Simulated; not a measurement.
# H_i (antibonding, by N) in GaN (P6_3mc), charge 0

One charge state (0) of a hydrogen interstitial in GaN (P6_3mc), run in a cell of 72 host atoms with 1 H put in.

Main program and level: unnamed code; plane-wave PAW DFT, r2SCAN; relaxation and single points of a defect supercell.

## 1. Set-up

The cell holds 73 atoms: 36 Ga, 36 N and 1 H. Its edges and angles: a = 9.836 Å, b = 9.836 Å, c = 10.679 Å, α = 90.0°, β = 90.0°, γ = 120.0°. It derives from GaN (space group P6_3mc). Nearest the centre at fractional (0.614, 0.562, 0.405): H73 at 0.00 Å, N35 at 1.06 Å, Ga58 at 1.92 Å, Ga34 at 1.92 Å, Ga33 at 1.94 Å, N67 at 2.49 Å, N43 at 2.49 Å, N60 at 2.84 Å.

As a file:

```xyz
73
Lattice="9.8363 0.0000 0.0000 -4.9182 8.5185 0.0000 0.0000 0.0000 10.6787" Properties=species:S:1:pos:R:3 pbc="T T T"
Ga    1.6394    0.9465    2.6649
Ga    0.0000    1.8930    5.3346
N     1.6394    0.9465    4.6767
N     0.0000    1.8930    2.0070
Ga    1.6394    0.9465    8.0042
Ga    0.0000    1.8930   10.6739
N     1.6394    0.9465   10.0160
N     0.0000    1.8930    7.3464
Ga    0.0000    3.7860    2.6649
Ga   -1.6394    4.7325    5.3346
N     0.0000    3.7860    4.6767
N    -1.6394    4.7325    2.0070
Ga    0.0000    3.7860    8.0042
Ga   -1.6394    4.7325   10.6739
N     0.0000    3.7860   10.0160
N    -1.6394    4.7325    7.3464
Ga   -1.6394    6.6255    2.6649
Ga   -3.2788    7.5720    5.3346
N    -1.6394    6.6255    4.6767
N    -3.2788    7.5720    2.0070
Ga   -1.6394    6.6255    8.0042
Ga   -3.2788    7.5720   10.6739
N    -1.6394    6.6255   10.0160
N    -3.2788    7.5720    7.3464
Ga    4.9182    0.9465    2.6649
Ga    3.2788    1.8930    5.3346
N     4.9182    0.9465    4.6767
N     3.2788    1.8930    2.0070
Ga    4.9182    0.9465    8.0042
Ga    3.2788    1.8930   10.6739
N     4.9182    0.9465   10.0160
N     3.2788    1.8930    7.3464
Ga    3.2788    3.7860    2.6649
Ga    1.6394    4.7325    5.3346
N     3.2788    3.7860    4.6767
N     1.6394    4.7325    2.0070
Ga    3.2788    3.7860    8.0042
Ga    1.6394    4.7325   10.6739
N     3.2788    3.7860   10.0160
N     1.6394    4.7325    7.3464
Ga    1.6394    6.6255    2.6649
Ga    0.0000    7.5720    5.3346
N     1.6394    6.6255    4.6767
N     0.0000    7.5720    2.0070
Ga    1.6394    6.6255    8.0042
Ga    0.0000    7.5720   10.6739
N     1.6394    6.6255   10.0160
N     0.0000    7.5720    7.3464
Ga    8.1969    0.9465    2.6649
Ga    6.5575    1.8930    5.3346
N     8.1969    0.9465    4.6767
N     6.5575    1.8930    2.0070
Ga    8.1969    0.9465    8.0042
Ga    6.5575    1.8930   10.6739
N     8.1969    0.9465   10.0160
N     6.5575    1.8930    7.3464
Ga    6.5575    3.7860    2.6649
Ga    4.9182    4.7325    5.3346
N     6.5575    3.7860    4.6767
N     4.9182    4.7325    2.0070
Ga    6.5575    3.7860    8.0042
Ga    4.9182    4.7325   10.6739
N     6.5575    3.7860   10.0160
N     4.9182    4.7325    7.3464
Ga    4.9182    6.6255    2.6649
Ga    3.2788    7.5720    5.3346
N     4.9182    6.6255    4.6767
N     3.2788    7.5720    2.0070
Ga    4.9182    6.6255    8.0042
Ga    3.2788    7.5720   10.6739
N     4.9182    6.6255   10.0160
N     3.2788    7.5720    7.3464
H     3.2788    4.7864    4.3293
```

Known beforehand: the electronic dielectric constant, (5.83, 5.83, 6.02), and the static one, (10.10, 10.10, 11.19), computed on the host (DFPT, PBEsol, on the r2SCAN cell), and a cell off the functional's own equilibrium shifts the ionic part.

The relaxed host is scaled by +3.0 % along all axes; the dielectric constants are those of the unstrained host.

The cell's shortest repeat is 9.8 Å.

The run is spin-polarised, with the moment locked to 1 μB.

## 2. Relaxation, r2SCAN

Random displacements of about 0.05 Å break the site symmetry at the start, so that the relaxation can reach a distorted minimum if there is one. Forces are taken at one point at (¼, ¼, ¼). The electron count is odd, so at least one spin is unpaired; this run locks the moment at 1 μB.

File q0_M1.relax/input.yaml:

```yaml
crystal:
  lattice:
    - [3.27877072, 0.0, 0.0]
    - [-1.63938536, 2.83949874, 0.0]
    - [0.0, 0.0, 5.33934656]
  atoms:
    - { symbol: Ga, position: [0.66666667, 0.33333333, 0.49910624] }
    - { symbol: Ga, position: [0.33333333, 0.66666667, 0.99910624] }
    - { symbol: "N", position: [0.66666667, 0.33333333, 0.87589376] }
    - { symbol: "N", position: [0.33333333, 0.66666667, 0.37589376] }
  supercell: [3, 3, 2]
  defects:
    - { interstitial: { symbol: H, position: [0.614274, 0.561881, 0.405413] } }
basis:
  ecutwfc: 500
  xc_grid: 2
hamiltonian:
  xc: r2scan
  pseudopotentials: { kind: paw, paw: { folder: soft_1 } }
kpoints:
  mp_grid: { grid: [1, 1, 1], shift: [0.25, 0.25, 0.25] }
magnetization:
  spin_polarized: true
  initial_magnetization: 1
  spin_locking: { lock_magnetization: hard }
scf:
  occupations: { method: fixed }
  max_iter: 80
output:
  forces: true
  charged_corrections: { epsilon: [5.83, 5.83, 6.02], static_epsilon: [10.1, 10.1, 11.19] }
relax:
  f_tol: 0.02
  max_steps: 80
  random_displacement: { amplitude: 0.05, seed: 4204 }
checkpoint:
  write: "../q0_M1.relax.run"
  compress: false
  write_wavefunctions: true
  write_every: 100000
```

The run is started by

```bash
$ dft run input.yaml --threads 4 --pin off --max-ram 15073MiB --backend cpu --events-out ev --progress --plain --runs-dir out
```

Numbers of over 12 decimals in the logs are rounded to 6 here.

Output:

```text
[... repeated set-up lines and file paths are left out, and long positions are rounded to six places ...]
Warning: This run holds its total moment fixed (magnetization.spin_locking.lock_magnetization: hard) and mixes its density by anderson or broyden (scf.mixing.algorithm, typed or taken by auto). [...]
Engine: dft, aarch64-unknown-linux-gnu
Pseudopotentials: kind: paw
Pseudopotential: Ga, paw, valence charge 13, recommended cutoff 500 eV (meta_gga), soft_1/Ga.paw
Pseudopotential: N, paw, valence charge 5, recommended cutoff 500 eV (meta_gga), soft_1/N.paw
Pseudopotential: H, paw, valence charge 1, recommended cutoff 500 eV (meta_gga), soft_1/H.paw
Functional definition: r2SCAN
  parameter k0 = 0.174
  parameter k1 = 0.065
  parameter a1 = 4.9479
  exchange = r2scan_x(k0 = k0, k1 = k1, a1 = a1)
  correlation = r2scan_c
Crystal: 73 atoms, lattice volume = 894.774 Å³
Basis set: ecut = 500 eV, 22725 PW (Γ), exchange–correlation on 144×144×160 points (8 copies of the dense FFT grid, shifted against one another)
Bands: 398, of which v1, the nominal top of the filled ones, is band 325 counted from 1 (324 counted from 0)
Symmetry: 1 space group operations
k-points: 1
Non-local potential: Ga, projectors of the file, l = 0: 2, l = 1: 2, l = 2: 3, l = 3: 1
Non-local potential: N, projectors of the file, l = 0: 2, l = 1: 2, l = 2: 1
Non-local potential: H, projectors of the file, l = 0: 2, l = 1: 1
PAW form: soft (Blöchl's): semilocal exchange-correlation on the pseudo side does not see the compensation charge
PAW frozen core: Ga, regenerated for the run's functional (the file was generated under x = pbe(κ = 0.804, μ = 0.219515), c = pbe(β = 0.066725))
PAW frozen core: N, regenerated for the run's functional (the file was generated under x = pbe(κ = 0.804, μ = 0.219515), c = pbe(β = 0.066725))
PAW one-centre angular grid: Ga, 590 points (default); XC on 160 Gauss nodes
PAW one-centre angular grid: N, 302 points (default); XC on 160 Gauss nodes
PAW one-centre angular grid: H, 302 points (default); XC on 160 Gauss nodes
Initial density: superposition of atomic densities (chi_scale 0.1, normalization cell, long waves kept (reshape's long-wave potential 0.04 eV rms))
Starting moments: Σ|m| = 1 μB on 73 of 73 sites
Initial wavefunctions: pseudopotential atomic-orbital guess
Functional: x = r2scan, c = r2scan; τ floored in thin density (d = 2e-4 eV/Å³)
SCF iter   1: F=—  HF=-150374.167822 eV  |F-HF|=—  |Δ(HF+E_count)|=         —  Δρ=5.37e-2 (↑5.19e-2 ↓5.37e-2)  dr2=7.90e1  dr2_τ=2.02e0  dr2_m=2.03e-2  M=1.000 μB ∫|m|=1.038 μB  β_m=1.20  ethr=3.10e-3  ⟨swp⟩=4.0  Hψ=2042  notcnv=0  defer=136
preconditioner: auto → Resta (q_TF=auto, 2.586 Å⁻¹)  ε∞=4.3  [insulator: Δε(μ)=0.783 eV  Ē_g=17.345 eV  n_scr=242 (ndim 8)  ℏωp=31.6 eV  f_vac=0.000  ε∞_Penn≈4.3]
spin=Collinear: Resta preconditioning applied to the charge; magnetization (m = ρ↑ − ρ↓) channel mixes plain (no charge-response kernel on spin).
SCF iter   2: F=—  HF=-150361.379586 eV  |F-HF|=—  |Δ(HF+E_count)|=    1.28e1  Δρ=3.41e-2 (↑3.41e-2 ↓3.37e-2)  dr2=2.78e1  dr2_τ=1.23e-1  dr2_m=1.27e-3  M=1.000 μB ∫|m|=1.094 μB  β_m=1.20  ethr=3.10e-3  ⟨swp⟩=2.0  Hψ=1059  notcnv=0  defer=134  κ⁻¹=1.0e0(r=1)
SCF iter   3: F=—  HF=-150359.229144 eV  |F-HF|=—  |Δ(HF+E_count)|=    2.15e0  Δρ=1.62e-2 (↑1.59e-2 ↓1.62e-2)  dr2=4.96e0  dr2_τ=2.96e-2  dr2_m=1.57e-3  M=1.000 μB ∫|m|=1.137 μB  β_m=1.20  ethr=3.10e-3  ⟨swp⟩=2.0  Hψ=894  notcnv=0  defer=137  κ⁻¹=7.6e-2(r=2)
SCF iter   4: F=—  HF=-150359.043917 eV  |F-HF|=—  |Δ(HF+E_count)|=   1.85e-1  Δρ=8.31e-3 (↑8.31e-3 ↓8.11e-3)  dr2=1.40e0  dr2_τ=1.31e-2  dr2_m=3.87e-4  M=1.000 μB ∫|m|=1.137 μB  β_m=1.20  ethr=7.65e-4  ⟨swp⟩=2.0  Hψ=982  notcnv=0  defer=142  κ⁻¹=1.3e-2(r=3)
SCF iter   5: F=—  HF=-150358.956745 eV  |F-HF|=—  |Δ(HF+E_count)|=   8.72e-2  Δρ=2.35e-3 (↑2.35e-3 ↓2.04e-3)  dr2=9.00e-2  dr2_τ=6.70e-4  dr2_m=1.25e-3  M=1.000 μB ∫|m|=1.131 μB  β_m=1.20  ethr=2.16e-4  ⟨swp⟩=2.0  Hψ=1099  notcnv=0  defer=143  κ⁻¹=4.6e-4(r=4)
SCF iter   6: F=—  HF=-150359.005541 eV  |F-HF|=—  |Δ(HF+E_count)|=   4.88e-2  Δρ=1.61e-3 (↑1.41e-3 ↓1.61e-3)  dr2=4.16e-2  dr2_τ=1.94e-4  dr2_m=2.29e-4  M=1.000 μB ∫|m|=1.135 μB  β_m=1.20  ethr=1.39e-5  ⟨swp⟩=3.0  Hψ=1530  notcnv=0  defer=143  κ⁻¹=2.2e-4(r=5)
SCF iter   7: F=—  HF=-150359.025634 eV  |F-HF|=—  |Δ(HF+E_count)|=   2.01e-2  Δρ=7.59e-4 (↑7.59e-4 ↓6.50e-4)  dr2=9.39e-3  dr2_τ=6.08e-5  dr2_m=2.49e-4  M=1.000 μB ∫|m|=1.130 μB  β_m=1.20  ethr=6.41e-6  ⟨swp⟩=3.0  Hψ=1427  notcnv=0  defer=143  κ⁻¹=1.4e-4(r=6)
SCF iter   8: F=—  HF=-150359.029442 eV  |F-HF|=—  |Δ(HF+E_count)|=   3.81e-3  Δρ=2.81e-4 (↑2.81e-4 ↓2.54e-4)  dr2=1.94e-3  dr2_τ=1.42e-5  dr2_m=7.24e-5  M=1.000 μB ∫|m|=1.130 μB  β_m=1.20  ethr=1.45e-6  ⟨swp⟩=2.5  Hψ=1559  notcnv=0  defer=143  κ⁻¹=2.5e-5(r=7)
SCF iter   9: F=—  HF=-150359.029544 eV  |F-HF|=—  |Δ(HF+E_count)|=   1.01e-4  Δρ=1.08e-4 (↑9.43e-5 ↓1.08e-4)  dr2=2.16e-4  dr2_τ=2.93e-6  dr2_m=5.79e-6  M=1.000 μB ∫|m|=1.133 μB  β_m=1.20  ethr=3.00e-7  ⟨swp⟩=3.0  Hψ=1426  notcnv=0  defer=143  κ⁻¹=4.0e-6(r=8)
SCF iter  10: F=—  HF=-150359.029744 eV  |F-HF|=—  |Δ(HF+E_count)|=   2.00e-4  Δρ=7.22e-5 (↑7.22e-5 ↓6.74e-5)  dr2=5.87e-5  dr2_τ=7.59e-7  dr2_m=5.70e-7  M=1.000 μB ∫|m|=1.132 μB  β_m=1.20  ethr=3.32e-8  ⟨swp⟩=3.0  Hψ=1313  notcnv=0  defer=143  κ⁻¹=2.1e-6(r=8)
SCF iter  11: F=—  HF=-150359.029928 eV  |F-HF|=—  |Δ(HF+E_count)|=   1.83e-4  Δρ=4.42e-5 (↑4.13e-5 ↓4.42e-5)  dr2=2.58e-5  dr2_τ=2.75e-7  dr2_m=1.29e-7  M=1.000 μB ∫|m|=1.132 μB  β_m=1.20  ethr=9.05e-9  ⟨swp⟩=3.0  Hψ=1304  notcnv=0  defer=143  κ⁻¹=2.5e-6(r=8)
SCF iter  12: F=-150359.030014 eV  HF=-150359.030010 eV  |F-HF|=3.36e-6  |Δ(HF+E_count)|=   8.28e-5  Δρ=1.84e-5 (↑1.84e-5 ↓1.77e-5)  dr2=6.72e-6  dr2_τ=4.37e-8  dr2_m=5.85e-8  M=1.000 μB ∫|m|=1.132 μB  ethr=1.54e-9  ⟨swp⟩=2.0  Hψ=2452  notcnv=0
SCF 1 converged in 12 iterations: F = -150359.030014 eV  dr2 = 6.72e-6
  greatest PAW one-centre occupation: 0.995 electrons in one spin orbital (limit 2), on the Ga atom at site 33 (counted from 0), in its partial waves of l = 2
relax step   1: F+E_penalty+E_count = -150359.03001383 eV  Δ(F+E_penalty+E_count) = +0.000e0 eV  max|allowed force component| = 2.577e0 eV/Å  Δτ_max = 0.0000 Å  (12 SCF iters, dr2 threshold 1.00e-5 eV, accepted)
[... the SCF cycles and remarks between the steps are left out from here to the last step ...]
relax step   2: F+E_penalty+E_count = -150360.57835641 eV  Δ(F+E_penalty+E_count) = -1.548e0 eV  max|allowed force component| = 2.213e0 eV/Å  Δτ_max = 0.1346 Å  (8 SCF iters, dr2 threshold 1.00e-4 eV, accepted)
[...]
relax step  12: F+E_penalty+E_count = -150361.37054626 eV  Δ(F+E_penalty+E_count) = -2.864e-3 eV  max|allowed force component| = 5.407e-2 eV/Å  Δτ_max = 0.0384 Å  (8 SCF iters, dr2 threshold 1.44e-6 eV, accepted)
relax step  13: F+E_penalty+E_count = -150361.37181003 eV  Δ(F+E_penalty+E_count) = -1.264e-3 eV  max|allowed force component| = 2.783e-2 eV/Å  Δτ_max = 0.0194 Å  (9 SCF iters, accepted)
SCF iter   1: F=—  HF=-150361.371357 eV  |F-HF|=—  |Δ(HF+E_count)|=         —  Δρ=1.78e-4 (↑1.75e-4 ↓1.78e-4)  dr2=4.24e-4  dr2_τ=3.24e-4  dr2_m=4.78e-6  M=1.000 μB ∫|m|=1.173 μB  β_m=1.20  ethr=6.75e-7  ⟨swp⟩=4.0  Hψ=1797  notcnv=0  defer=143
SCF iter   2: F=—  HF=-150361.371726 eV  |F-HF|=—  |Δ(HF+E_count)|=   3.68e-4  Δρ=1.27e-4 (↑1.27e-4 ↓1.26e-4)  dr2=2.02e-4  dr2_τ=1.28e-6  dr2_m=9.83e-8  M=1.000 μB ∫|m|=1.173 μB  β_m=1.20  ethr=6.53e-8  ⟨swp⟩=2.0  Hψ=1519  notcnv=0  defer=135  κ⁻¹=1.0e0(r=1)
SCF iter   3: F=—  HF=-150361.371722 eV  |F-HF|=—  |Δ(HF+E_count)|=   3.36e-6  Δρ=6.93e-5 (↑6.79e-5 ↓6.93e-5)  dr2=6.30e-5  dr2_τ=5.33e-7  dr2_m=5.11e-8  M=1.000 μB ∫|m|=1.173 μB  β_m=1.20  ethr=3.11e-8  ⟨swp⟩=2.0  Hψ=1203  notcnv=0  defer=135  κ⁻¹=9.9e-2(r=2)
SCF iter   4: F=—  HF=-150361.372232 eV  |F-HF|=—  |Δ(HF+E_count)|=   5.10e-4  Δρ=1.31e-5 (↑1.30e-5 ↓1.31e-5)  dr2=5.29e-6  dr2_τ=3.54e-8  dr2_m=2.32e-8  M=1.000 μB ∫|m|=1.173 μB  β_m=1.20  ethr=9.71e-9  ⟨swp⟩=2.0  Hψ=1310  notcnv=0  defer=135  κ⁻¹=3.7e-3(r=3)
SCF iter   5: F=—  HF=-150361.372234 eV  |F-HF|=—  |Δ(HF+E_count)|=   1.66e-6  Δρ=8.52e-6 (↑8.52e-6 ↓8.08e-6)  dr2=2.13e-6  dr2_τ=8.32e-9  dr2_m=8.77e-9  M=1.000 μB ∫|m|=1.173 μB  β_m=1.20  ethr=8.15e-10  ⟨swp⟩=2.0  Hψ=1310  notcnv=0  defer=135  κ⁻¹=1.4e-3(r=4)
SCF iter   6: F=—  HF=-150361.372234 eV  |F-HF|=—  |Δ(HF+E_count)|=   4.38e-7  Δρ=4.06e-6 (↑3.56e-6 ↓4.06e-6)  dr2=4.39e-7  dr2_τ=2.79e-9  dr2_m=5.73e-9  M=1.000 μB ∫|m|=1.173 μB  β_m=1.20  ethr=3.28e-10  ⟨swp⟩=2.0  Hψ=1310  notcnv=0  defer=135  κ⁻¹=4.7e-4(r=5)
SCF iter   7: F=—  HF=-150361.372234 eV  |F-HF|=—  |Δ(HF+E_count)|=   3.16e-8  Δρ=1.13e-6 (↑1.07e-6 ↓1.13e-6)  dr2=2.92e-8  dr2_τ=2.71e-10  dr2_m=9.46e-10  M=1.000 μB ∫|m|=1.173 μB  β_m=1.20  ethr=1.54e-11  ⟨swp⟩=3.0  Hψ=2336  notcnv=0  κ⁻¹=8.9e-5(r=6)
SCF iter   8: F=-150361.372234 eV  HF=-150361.372234 eV  |F-HF|=3.35e-8  |Δ(HF+E_count)|=   3.16e-8  Δρ=8.00e-7 (↑8.00e-7 ↓7.92e-7)  dr2=1.25e-8  dr2_τ=1.03e-10  dr2_m=2.91e-11  M=1.000 μB ∫|m|=1.173 μB  ethr=4.50e-12  ⟨swp⟩=3.0  Hψ=1455  notcnv=0
SCF 14 converged in 8 iterations: F = -150361.372234 eV  dr2 = 1.25e-8
relax step  14: F+E_penalty+E_count = -150361.37223435 eV  Δ(F+E_penalty+E_count) = -4.243e-4 eV  max|allowed force component| = 4.428e-3 eV/Å  Δτ_max = 0.0068 Å  (8 SCF iters, accepted)
NSCF: frozen V_eff on 1 k-points
the band table was solved once a step of the walk had ended and its energy, with any forces and stress, was formed, with the checks that follow a solve (2957 applications of the Hamiltonian). They found nothing against the state; [...]
iter 1 solved again at ethr=1.93e-12 eV; its pass at ethr=3.10e-3 eV (dr2=1.25e-8 eV) is discarded
SCF iter   1: F=—  HF=-150361.372234 eV  |F-HF|=—  |Δ(HF+E_count)|=         —  Δρ=8.01e-7 (↑8.01e-7 ↓7.92e-7)  dr2=1.25e-8  dr2_τ=1.04e-10  dr2_m=2.84e-11  M=1.000 μB ∫|m|=1.173 μB  β_m=1.20  ethr=1.93e-12  ⟨swp⟩=2.0  Hψ=2841  notcnv=0
SCF iter   2: F=-150361.372234 eV  HF=-150361.372234 eV  |F-HF|=1.85e-8  |Δ(HF+E_count)|=   1.79e-8  Δρ=6.31e-7 (↑6.27e-7 ↓6.31e-7)  dr2=7.90e-9  dr2_τ=5.77e-11  dr2_m=2.22e-12  M=1.000 μB ∫|m|=1.173 μB  ethr=1.93e-12  ⟨swp⟩=2.0  Hψ=1453  notcnv=0
SCF 15 converged in 2 iterations: F = -150361.372234 eV  dr2 = 7.90e-9
NSCF: frozen V_eff on 1 k-points
the band table was solved once a step of the walk had ended and its energy, with any forces and stress, was formed, with the checks that follow a solve (2228 applications of the Hamiltonian). They found nothing against the state; [...]
SCF converged after 2 iterations
Stability not checked: this state was not tested for a lower state beside it, because the mixer in use, unlike msr1, does not test its closes by its own steps (another_mixer; see scf.mixing.algorithm and scf.lower_state_search)
Magnetization: 1.0000 μB (325.0000 up, 324.0000 down)
Absolute magnetization: 1.1537 μB (∫|ρ↑−ρ↓|, with the PAW one-centre terms)
Spin contamination: 0.0046 ħ² per cell (⟨S²⟩ above its minimum at these occupations)
Per-site moments (μB) at R_I (Å): [(-0.00029322, 0.825106), (-0.000597509, 0.821475), (0.073369, 0.814671), [... 70 left out ...]
Free energy (F): -150361.372234 eV
Harris-Foulkes:  -150361.372234 eV  (|F-HF|=1.85e-8)
Internal energy: -150361.372234 eV  (E = F + TS)
E sigma→0 (E₀):  -150361.372234 eV
Fermi energy:    10.531118 (↑ 10.531118, ↓ 7.912193) eV
--- Per-component energies (eV) ---
  E_band       = -1285.546390
  E_kinetic    = 8552.487301
  E_local      = -53503.934220  (includes V_loc(G=0)·N_el)
  E_nonlocal   = -1919.816719
  E_hartree    = 33280.904101
  E_xc         = -4137.737522
  E_vxc        = -4996.275704  (∫ρ·V_xc dr)
  E_paw        = -77074.869050  (= ΣΔE_a)
  E_vpaw       = -16254.082089  (= ΣTr[D̂ρ^β])
  E_aug_tail   = 0.001027  (compensation charges beyond the density's cutoff)
  E_vtau       = 274.265655  (kinetic-family band-sum trace: ∫τ·v_τ [+ j·A + Jᵃ·Aᵃ] dr)
  E_ewald      = -55533.832468
  E_core_change = -24.574685  (= ΣΔE_core)
  E_smearing   = -0.000000  (= −TS)
  E_closure    = 0.000000  (closes the sum)
  Σ components = -150361.372234   (vs F -150361.372234, Δ=0.00e0)
--- Forces (eV/Å), atoms counted from 1 ---
  atom   1  Ga    -0.00036799    -0.00052167     0.00083749
  atom   2  Ga    -0.00049333    -0.00102501    -0.00052689
  [... 30 atoms left out ...]
  atom  33  Ga     0.00134736     0.00416898     0.00297461
  atom  34  Ga     0.00180819    -0.00161636     0.00032060
  atom  35  N      0.00166469     0.00160291    -0.00416624
  atom  36  N      0.00074980    -0.00027579     0.00004007
  [... 6 atoms left out ...]
  atom  43  N      0.00097150     0.00233713    -0.00041594
  [... 14 atoms left out ...]
  atom  58  Ga    -0.00195780    -0.00459036    -0.00066955
  [... 1 atom left out ...]
  atom  60  N     -0.00155609    -0.00125621    -0.00029417
  [... 5 atoms left out ...]
  atom  66  Ga     0.00014821    -0.00087346    -0.00236996
  atom  67  N     -0.00107661     0.00157755    -0.00126000
  [... 5 atoms left out ...]
  atom  73  H     -0.00070776    -0.00049619    -0.00029838
  max |Σ_I F_I| component: 1.26e-2 eV/Å
--- Band table (eV) ---
  k-point 0 ↑: bands = ["-8.6256", "-7.7107", "-7.5731", "-7.5355", [... 390 left out ...] "16.8698", "17.0743", "17.1529", "17.3275"]
  k-point 0 ↓: bands = ["-8.5616", "-7.6989", "-7.5647", "-7.5197", [... 390 left out ...] "16.9120", "17.0996", "17.1792", "17.3561"]
--- Relaxed structure (14 steps of the walk, 13 accepted, 0 SCFs on fresh bases) ---
  F+E_penalty+E_count = -150361.37223435 eV   max|allowed force component| = 4.428e-3 eV/Å
  atoms:
    - { symbol: Ga, position: [0.222436, 0.110240, 0.250577] }
    - { symbol: Ga, position: [0.111700, 0.220747, 0.500061] }
    [... 30 atoms left out ...]
    - { symbol: Ga, position: [0.556574, 0.445000, 0.236814] }
    - { symbol: Ga, position: [0.439811, 0.560011, 0.501675] }
    - { symbol: N, position: [0.592187, 0.516784, 0.413657] }
    - { symbol: N, position: [0.442972, 0.556165, 0.183697] }
    [... 6 atoms left out ...]
    - { symbol: N, position: [0.555109, 0.782316, 0.438531] }
    [... 14 atoms left out ...]
    - { symbol: Ga, position: [0.787091, 0.559889, 0.501658] }
    [... 1 atom left out ...]
    - { symbol: N, position: [0.781288, 0.556405, 0.183718] }
    [... 5 atoms left out ...]
    - { symbol: Ga, position: [0.779497, 0.891667, 0.500216] }
    - { symbol: N, position: [0.894666, 0.782441, 0.438712] }
    [... 5 atoms left out ...]
    - { symbol: H, position: [0.648041, 0.630258, 0.380661] }
```

Wall time 15 min (4 threads of Arm Neoverse V2, shared host); peak memory 5.2 GiB.

Relaxation path:

| step | energy less that of the first step (eV) | largest force component (eV/Å) |
| --- | --- | --- |
| 1 | 0.0000 | 2.5766 |
| 2 | -1.5483 | 2.2132 |
| 3 | -1.8309 | 4.3505 |
| 4 | -2.0671 | 0.2001 |
| 5 | -2.0948 | 0.2106 |
| 6 | -2.1190 | 0.3233 |
| 7 | -2.1365 | 0.3473 |
| 8 | -2.1806 | 0.6265 |
| 9 | -2.2893 | 0.7458 |
| 10 | -2.2740 | 0.8818 |
| 11 | -2.3377 | 0.1519 |
| 12 | -2.3405 | 0.0541 |
| 13 | -2.3418 | 0.0278 |
| 14 | -2.3422 | 0.0044 |

Relaxation step 10 was tried and not accepted.

The atoms that moved most (Å, from the sites as typed, ahead of the random displacement, the mean shift of all atoms taken out):

```csv
atom,dx,dy,dz,length
N35,0.001,0.611,-0.255,0.662
H73,-0.008,0.577,-0.260,0.633
Ga26,-0.003,-0.102,0.085,0.133
N32,0.001,-0.080,0.105,0.132
Ga33,0.004,-0.001,-0.131,0.131
Ga34,-0.071,0.033,0.027,0.083
Ga58,0.067,0.031,0.027,0.079
Ga29,0.015,-0.042,0.040,0.060
```

The largest force component ends at 0.0044 eV/Å, within the tolerance of 0.02 eV/Å. The energy fell by 2.34 eV, counted from the randomly displaced start.

Neighbours of H73 at the end:

```csv
atom,distance (Å)
N35,1.029
N43,2.196
Ga33,2.202
N67,2.209
Ga34,2.220
Ga58,2.228
Ga41,2.512
Ga65,2.526
Ga66,2.567
```

[end of part 1 of 2]

[Logs are printed without paths, hosts, clocks, repeated set-up lines and the standing remarks that a program may print on its own settings, such as how far it seeks lower states.]

[Hosts, paths, dates, database ids (printed as entryN), source tags and the programs' standing remarks are cut or masked in the printed files.]

[A defect's name tells the site on which it was built; relaxed atoms can leave that site.]

[For some hosts the program warned that the k-mesh of the response run may be too coarse for force constants and the static dielectric constant; such warnings are not shown here.]
